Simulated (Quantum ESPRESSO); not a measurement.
# TiAu: energy against a fixed spin moment

How stiff is the total moment of TiAu, and does E(M) have further minima?

Program: Quantum ESPRESSO 7.5. Level of theory: PBE; plane waves with GBRV 1.5 PBE potentials, no spin-orbit coupling. Results are calculated unless marked as measured.

### Step 1. The starting structure

It takes space group Pm-3m (No. 221, cubic). Conventional cell: a = 3.254 Å, b = 3.254 Å, c = 3.254 Å, α = 90.00°, β = 90.00°, γ = 90.00°. Nearest to Ti lie 8 Au at 2.82 Å. Nearest to Au lie 8 Ti at 2.82 Å. Farther neighbours are not listed.

Structure file:

```cif
data_structure
_symmetry_space_group_name_H-M 'P 1'
_symmetry_Int_Tables_number 1
_cell_length_a 3.2540
_cell_length_b 3.2540
_cell_length_c 3.2540
_cell_angle_alpha 90.000
_cell_angle_beta 90.000
_cell_angle_gamma 90.000
_cell_volume 34.46
loop_
_atom_site_label
_atom_site_type_symbol
_atom_site_fract_x
_atom_site_fract_y
_atom_site_fract_z
_atom_site_occupancy
Ti1 Ti 0.50000 0.50000 0.50000 1
Au2 Au 0.00000 0.00000 0.00000 1
```

The cell comes from the Crystallography Open Database.

### Step 2. The free run

pw.in reads:

```
&CONTROL
  calculation = 'scf'
  prefix = 'pwscf'
  outdir = './tmp'
  pseudo_dir = './pseudo'
  disk_io = 'nowf'
/
&SYSTEM
  ibrav = 0
  celldm(1) = 8
  nat = 2
  ntyp = 2
  ecutwfc = 40
  ecutrho = 280
  nbnd = 19
  occupations = 'smearing'
  smearing = 'fd'
  degauss = 0.00734986
  nspin = 2
  starting_magnetization(1) = 0.0833
  starting_magnetization(2) = 0
/
&ELECTRONS
  conv_thr = 4d-09
  electron_maxstep = 150
  mixing_beta = 0.3
/
ATOMIC_SPECIES
Ti     47.8670 ti_pbe_v1.4.uspp.F.UPF
Au    196.9666 au_pbe_v1.uspp.F.UPF
CELL_PARAMETERS alat
   0.7686461011915    0.0000000000000    0.0000000000000
   0.0000000000000    0.7686461011915    0.0000000000000
   0.0000000000000    0.0000000000000    0.7686461011915
ATOMIC_POSITIONS crystal
Ti      0.5000000000    0.5000000000    0.5000000000
Au      0.0000000000    0.0000000000    0.0000000000
K_POINTS automatic
8 8 8 0 0 0
```

Command:

```sh
$ OMP_NUM_THREADS=1 mpirun -n 2 pw.x -nk 2 -in pw.in > pw.out
```

The log of the run:

```text
Program PWSCF v.7.5 starts

     Message from routine setup:
     using ibrav=0 with symmetry is DISCOURAGED, use correct ibrav instead

     K-points division:     npool     =       2
     Subspace diagonalization in iterative solution of the eigenvalue problem:

     G-vector sticks info
     --------------------
     sticks:   dense  smooth     PW     G-vecs:    dense   smooth      PW
     Sum         845     489    149                18349     8025    1419

     Using Slab Decomposition

     bravais-lattice index     =            0
     lattice parameter (alat)  =       8.0000  a.u.
     unit-cell volume          =     232.5141 (a.u.)^3
     number of atoms/cell      =            2
     number of atomic types    =            2
     number of electrons       =        23.00
     number of Kohn-Sham states=           19
     kinetic-energy cutoff     =      40.0000  Ry
     charge density cutoff     =     280.0000  Ry
     scf convergence threshold =      4.0E-09
     mixing beta               =       0.3000
     number of iterations used =            8  plain     mixing
     Exchange-correlation= SLA  PW   PBE  PBE
                           (   1   4   3   4   0   0   0)

     celldm(1)=   8.000000  celldm(2)=   0.000000  celldm(3)=   0.000000
     celldm(4)=   0.000000  celldm(5)=   0.000000  celldm(6)=   0.000000

     crystal axes: (cart. coord. in units of alat)
               a(1) = (   0.768646   0.000000   0.000000 )
               a(2) = (   0.000000   0.768646   0.000000 )
               a(3) = (   0.000000   0.000000   0.768646 )

     reciprocal axes: (cart. coord. in units 2 pi/alat)
               b(1) = (  1.300989  0.000000  0.000000 )
               b(2) = (  0.000000  1.300989  0.000000 )
               b(3) = (  0.000000  0.000000  1.300989 )

     PseudoPot. # 1 for Ti read from file:
     ti_pbe_v1.4.uspp.F.UPF
     Pseudo is Ultrasoft + core correction, Zval = 12.0
     Generated by new atomic code, or converted to UPF format
     Using radial grid of  851 points,  6 beta functions with:
                l(1) =   0
                l(2) =   0
                l(3) =   1
                l(4) =   1
                l(5) =   2
                l(6) =   2
     Q(r) pseudized with  6 coefficients,  rinner =    1.000   1.000   1.000
                                                       1.000   1.000

     PseudoPot. # 2 for Au read from file:
     au_pbe_v1.uspp.F.UPF
     Pseudo is Ultrasoft + core correction, Zval = 11.0
     Generated by new atomic code, or converted to UPF format
     Using radial grid of  985 points,  7 beta functions with:
                l(1) =   0
                l(2) =   0
                l(3) =   1
                l(4) =   1
                l(5) =   2
                l(6) =   2
                l(7) =   3
     Q(r) pseudized with  6 coefficients,  rinner =    1.900   1.900   1.900
                                                       1.900   1.900   1.900
                                                       1.900

     atomic species   valence    mass     pseudopotential
     Ti               12.00    47.86700     Ti( 1.00)
     Au               11.00   196.96660     Au( 1.00)

     Starting magnetic structure
     atomic species   magnetization
     Ti              0.083
     Au              0.000

     48 Sym. Ops., with inversion, found

   Cartesian axes

     site n.     atom                  positions (alat units)
         1        Ti     tau(   1) = (   0.3843231   0.3843231   0.3843231  )
         2        Au     tau(   2) = (   0.0000000   0.0000000   0.0000000  )

     number of k points=    35  Fermi-Dirac smearing, width (Ry)=  0.0073
                       cart. coord. in units 2pi/alat
        k(    1) = (   0.0000000   0.0000000   0.0000000), wk =   0.0019531
        k(    2) = (   0.0000000   0.0000000   0.1626236), wk =   0.0117188
        k(    3) = (   0.0000000   0.0000000   0.3252472), wk =   0.0117188
        k(    4) = (   0.0000000   0.0000000   0.4878708), wk =   0.0117188
        k(    5) = (   0.0000000   0.0000000  -0.6504944), wk =   0.0058594
        [... 30 further k-points ...]

     Dense  grid:    18349 G-vectors     FFT dimensions: (  36,  36,  36)

     Smooth grid:     8025 G-vectors     FFT dimensions: (  25,  25,  25)

     Check: negative core charge=   -0.000003
     Generating pointlists ...
     new r_m :   0.2746 (alat units)  2.1967 (a.u.) for type    1
     new r_m :   0.2746 (alat units)  2.1967 (a.u.) for type    2

     Initial potential from superposition of free atoms

     starting charge      21.9998, renormalised to      23.0000

     negative rho (up, down):  6.419E-04 5.426E-04
     Starting wfcs are   19 randomized atomic wfcs

     Self-consistent Calculation

     iteration #  1     ecut=    40.00 Ry     beta= 0.30
     Davidson diagonalization with overlap
     ethr =  1.00E-02,  avg # of iterations =  3.7

     negative rho (up, down):  4.125E-04 4.707E-04

     total energy              =    -232.53682428 Ry
     estimated scf accuracy    <       4.78889695 Ry

     total magnetization       =     1.10 Bohr mag/cell
     absolute magnetization    =     1.11 Bohr mag/cell

     iteration #  2     ecut=    40.00 Ry     beta= 0.30
     Davidson diagonalization with overlap
     ethr =  1.00E-02,  avg # of iterations =  2.1

     negative rho (up, down):  4.666E-04 5.185E-04

     total energy              =    -234.23745506 Ry
     estimated scf accuracy    <       2.28897364 Ry

     total magnetization       =     0.15 Bohr mag/cell
     absolute magnetization    =     0.15 Bohr mag/cell

     iteration #  3     ecut=    40.00 Ry     beta= 0.30
     Davidson diagonalization with overlap
     ethr =  9.95E-03,  avg # of iterations =  1.0

     negative rho (up, down):  4.725E-04 5.835E-04

     total energy              =    -234.13123532 Ry
     estimated scf accuracy    <       0.42405512 Ry

     total magnetization       =     0.53 Bohr mag/cell
     absolute magnetization    =     0.53 Bohr mag/cell

     [... further iterations left out ...]

     iteration # 14     ecut=    40.00 Ry     beta= 0.30
     Davidson diagonalization with overlap
     ethr =  9.59E-09,  avg # of iterations =  1.8

     negative rho (up, down):  2.963E-04 5.905E-04

     total energy              =    -234.29032789 Ry
     estimated scf accuracy    <       0.00000005 Ry

     total magnetization       =     0.89 Bohr mag/cell
     absolute magnetization    =     0.90 Bohr mag/cell

     iteration # 15     ecut=    40.00 Ry     beta= 0.30
     Davidson diagonalization with overlap
     ethr =  1.96E-10,  avg # of iterations =  3.9

     negative rho (up, down):  2.971E-04 5.899E-04

     total energy              =    -234.29032851 Ry
     estimated scf accuracy    <       0.00000048 Ry

     total magnetization       =     0.90 Bohr mag/cell
     absolute magnetization    =     0.90 Bohr mag/cell

     iteration # 16     ecut=    40.00 Ry     beta= 0.30
     Davidson diagonalization with overlap
     ethr =  1.96E-10,  avg # of iterations =  2.5

     negative rho (up, down):  2.966E-04 5.904E-04

     total energy              =    -234.29032868 Ry
     estimated scf accuracy    <       0.00000001 Ry

     total magnetization       =     0.90 Bohr mag/cell
     absolute magnetization    =     0.90 Bohr mag/cell

     iteration # 17     ecut=    40.00 Ry     beta= 0.30
     Davidson diagonalization with overlap
     ethr =  4.67E-11,  avg # of iterations =  2.6

     negative rho (up, down):  2.966E-04 5.903E-04

     Magnetic moment per site  (integrated on atomic sphere of radius R)
     atom   1 (R=0.275)  charge= 10.2843  magn=  0.6577
     atom   2 (R=0.275)  charge=  9.2822  magn=  0.0669

     End of self-consistent calculation

     [... lines left out ...]
     the Fermi energy is    14.8697 ev

!    total energy              =    -234.29032879 Ry
     estimated scf accuracy    <          3.4E-09 Ry
     smearing contrib. (-TS)   =      -0.00603599 Ry
     internal energy E=F+TS    =    -234.28429280 Ry

     The total energy is F=E-TS. E is the sum of the following terms:
     one-electron contribution =     -29.87504691 Ry
     hartree contribution      =      32.54647262 Ry
     xc contribution           =     -80.25243746 Ry
     ewald contribution        =    -156.70328105 Ry

     total magnetization       =     0.90 Bohr mag/cell
     absolute magnetization    =     0.90 Bohr mag/cell

     convergence has been achieved in  17 iterations

=------------------------------------------------------------------------------=
   JOB DONE.
=------------------------------------------------------------------------------=
```

The job ended after 14 s (2 MPI ranks of Intel Xeon Platinum 8488C (Sapphire Rapids), shared host; peak memory 0.31 GiB; 27 s of CPU time).

Spin moment in the atom's sphere by atom:

| atom | spin moment in the atom's sphere (μB) |
| --- | --- |
| Ti1 | 0.658 |
| Au2 | 0.067 |

Numbers from this step:

| Item | Value |
| --- | --- |
| smearing term TS | 0.08212 eV |
| magnetization | 0.899 μB |
| absolute magnetization | 0.902 μB |
| final state | ferromagnetic |

### Step 3. Moment fixed at 0 μB

The two spin channels are filled to separate Fermi energies, so that the total moment meets the target. Half of the up one less the down one is the slope dE/dM.

Changes to pw.in since step 2:

```diff
@@ -19,4 +19,5 @@
   nspin = 2
-  starting_magnetization(1) = 0.0833
+  starting_magnetization(1) = 0.0042
   starting_magnetization(2) = 0
+  tot_magnetization = 0
 /
```

The log of the run:

```text
     [... lines left out ...]
Program PWSCF v.7.5 starts
     [... lines left out ...]
     number of atoms/cell      =            2
     [... lines left out ...]
     number of electrons       =        23.00 (up:  11.50, down:  11.50)
     number of Kohn-Sham states=           19
     kinetic-energy cutoff     =      40.0000  Ry
     charge density cutoff     =     280.0000  Ry
     scf convergence threshold =      4.0E-09
     [... lines left out ...]
     48 Sym. Ops., with inversion, found
     [... lines left out ...]
     number of k points=    35  Fermi-Dirac smearing, width (Ry)=  0.0073
     [... lines left out ...]
     iteration # 14     ecut=    40.00 Ry     beta= 0.30
     [... lines left out ...]
     Magnetic moment per site  (integrated on atomic sphere of radius R)
     atom   1 (R=0.275)  charge= 10.2793  magn=  0.0000
     atom   2 (R=0.275)  charge=  9.2772  magn= -0.0000
     [... lines left out ...]
     the spin up/dw Fermi energies are    14.8929   14.8929 ev
!    total energy              =    -234.28912382 Ry
     estimated scf accuracy    <          9.6E-11 Ry
     smearing contrib. (-TS)   =      -0.00842575 Ry
     [... lines left out ...]
     total magnetization       =     0.00 Bohr mag/cell
     absolute magnetization    =     0.00 Bohr mag/cell
     convergence has been achieved in  14 iterations
```

It took 12 s on 2 MPI ranks; peak memory 0.24 GiB; 23 s of CPU time.

This step gave:

| Property | Result |
| --- | --- |
| magnetization | 0 μB |
| absolute magnetization | 0 μB |
| half the difference of the two Fermi energies | 0 meV |
| largest moment | 0 μB |

### Step 4. Moment fixed at 0.25 μB

Changes to pw.in since step 3:

```diff
@@ -19,5 +19,5 @@
   nspin = 2
-  starting_magnetization(1) = 0.0042
+  starting_magnetization(1) = 0.0208
   starting_magnetization(2) = 0
-  tot_magnetization = 0
+  tot_magnetization = 0.25
 /
```

The log of the run:

```text
     [... lines left out ...]
Program PWSCF v.7.5 starts
     [... lines left out ...]
     number of atoms/cell      =            2
     [... lines left out ...]
     number of electrons       =        23.00 (up:  11.62, down:  11.38)
     number of Kohn-Sham states=           19
     kinetic-energy cutoff     =      40.0000  Ry
     charge density cutoff     =     280.0000  Ry
     scf convergence threshold =      4.0E-09
     [... lines left out ...]
     48 Sym. Ops., with inversion, found
     [... lines left out ...]
     number of k points=    35  Fermi-Dirac smearing, width (Ry)=  0.0073
     [... lines left out ...]
     iteration # 14     ecut=    40.00 Ry     beta= 0.30
     [... lines left out ...]
     Magnetic moment per site  (integrated on atomic sphere of radius R)
     atom   1 (R=0.275)  charge= 10.2796  magn=  0.1852
     atom   2 (R=0.275)  charge=  9.2777  magn=  0.0191
     [... lines left out ...]
     the spin up/dw Fermi energies are    14.8727   14.9093 ev
!    total energy              =    -234.28929915 Ry
     estimated scf accuracy    <          1.2E-09 Ry
     smearing contrib. (-TS)   =      -0.00820262 Ry
     [... lines left out ...]
     total magnetization       =     0.25 Bohr mag/cell
     absolute magnetization    =     0.25 Bohr mag/cell
     convergence has been achieved in  14 iterations
```

Run time: 12 s. Hardware: 2 MPI ranks; peak memory 0.22 GiB; 23 s of CPU time.

Spin moment in the atom's sphere by atom:

| atom | spin moment in the atom's sphere (μB) |
| --- | --- |
| Ti1 | 0.185 |
| Au2 | 0.019 |

This step gave:

```yaml
magnetization: 0.25 μB
absolute_magnetization: 0.252 μB
half_the_difference_of_the_two_fermi_energies: -18.3 meV
```

### Step 5. Moment fixed at 0.5 μB

Changes to pw.in since step 4:

```diff
@@ -19,5 +19,5 @@
   nspin = 2
-  starting_magnetization(1) = 0.0208
+  starting_magnetization(1) = 0.0417
   starting_magnetization(2) = 0
-  tot_magnetization = 0.25
+  tot_magnetization = 0.5
 /
```

The log of the run:

```text
     [... lines left out ...]
Program PWSCF v.7.5 starts
     [... lines left out ...]
     number of atoms/cell      =            2
     [... lines left out ...]
     number of electrons       =        23.00 (up:  11.75, down:  11.25)
     number of Kohn-Sham states=           19
     kinetic-energy cutoff     =      40.0000  Ry
     charge density cutoff     =     280.0000  Ry
     scf convergence threshold =      4.0E-09
     [... lines left out ...]
     48 Sym. Ops., with inversion, found
     [... lines left out ...]
     number of k points=    35  Fermi-Dirac smearing, width (Ry)=  0.0073
     [... lines left out ...]
     iteration # 16     ecut=    40.00 Ry     beta= 0.30
     [... lines left out ...]
     Magnetic moment per site  (integrated on atomic sphere of radius R)
     atom   1 (R=0.275)  charge= 10.2807  magn=  0.3696
     atom   2 (R=0.275)  charge=  9.2789  magn=  0.0377
     [... lines left out ...]
     the spin up/dw Fermi energies are    14.8578   14.9135 ev
!    total energy              =    -234.28974230 Ry
     estimated scf accuracy    <          8.2E-10 Ry
     smearing contrib. (-TS)   =      -0.00758906 Ry
     [... lines left out ...]
     total magnetization       =     0.50 Bohr mag/cell
     absolute magnetization    =     0.50 Bohr mag/cell
     convergence has been achieved in  16 iterations
```

Elapsed: 13 s, on 2 MPI ranks; peak memory 0.22 GiB.

Read from the output:

```
magnetization                                 : 0.5 μB
absolute magnetization                        : 0.503 μB
half the difference of the two Fermi energies : -27.8 meV
largest moment                                : 0.3696 μB
```

### Step 6. The curve

The runs not shown differ in the target, the start and the number of states alone. The point at 0.90 μB is the free run, entered with slope zero.

Energy over the lowest against total spin moment:

| total spin moment (μB a cell) | energy over the lowest (meV a cell) |
| --- | --- |
| 0.000 | 16.4 |
| 0.250 | 14.0 |
| 0.500 | 7.98 |
| 0.749 | 1.62 |
| 0.899 | 0 |
| 0.999 | 1.04 |
| 1.249 | 17.4 |
| 1.499 | 55.6 |

The dE/dM by total spin moment:

| total spin moment (μB a cell) | dE/dM (meV/μB) |
| --- | --- |
| 0.000 | -0.0177 |
| 0.250 | -18.3 |
| 0.500 | -27.8 |
| 0.749 | -19.3 |
| 0.899 | 0 |
| 0.999 | 22.2 |
| 1.249 | 113 |
| 1.499 | 188 |

Table of largest site moment by total spin moment:

| total spin moment (μB a cell) | largest site moment (μB) |
| --- | --- |
| 0.000 | 1.0e-5 |
| 0.250 | 0.185 |
| 0.500 | 0.370 |
| 0.749 | 0.551 |
| 0.899 | 0.658 |
| 0.999 | 0.727 |
| 1.249 | 0.890 |
| 1.499 | 1.04 |

### Step 7. Results

```yaml
moment_of_the_free_run: 0.90 μB a cell
energy_at_zero_total_moment: 16.4 meV a cell over the lowest
delta_e_delta_m2_from_the_lowest_point_to_1p25_and_to_0p50_mu_b: 142 and 50 meV/μB²
```

At zero total moment the site moments vanish, so the 16 meV a cell is the energy of forming them. The points show one minimum alone. The cell holds one seeded atom, so opposed orders, which may lie lower, cannot form in it. Energies are free energies at an electronic temperature of 1160 K, which lowers moments and differences where the moments are itinerant.

[Logs and program files are shortened in this print: banners, set-up blocks, solver, clock and traceback lines can be left out without a mark of their own.]

[Logs are printed without paths, hosts, clocks, repeated set-up lines and the standing remarks that a program may print on its own settings, such as how far it seeks lower states.]

[Hosts, paths, dates, database ids (printed as entryN), source tags and the programs' standing remarks are cut or masked in the printed files.]

[Where a cell is said to come from a database of computed structures, the database is the Materials Project.]
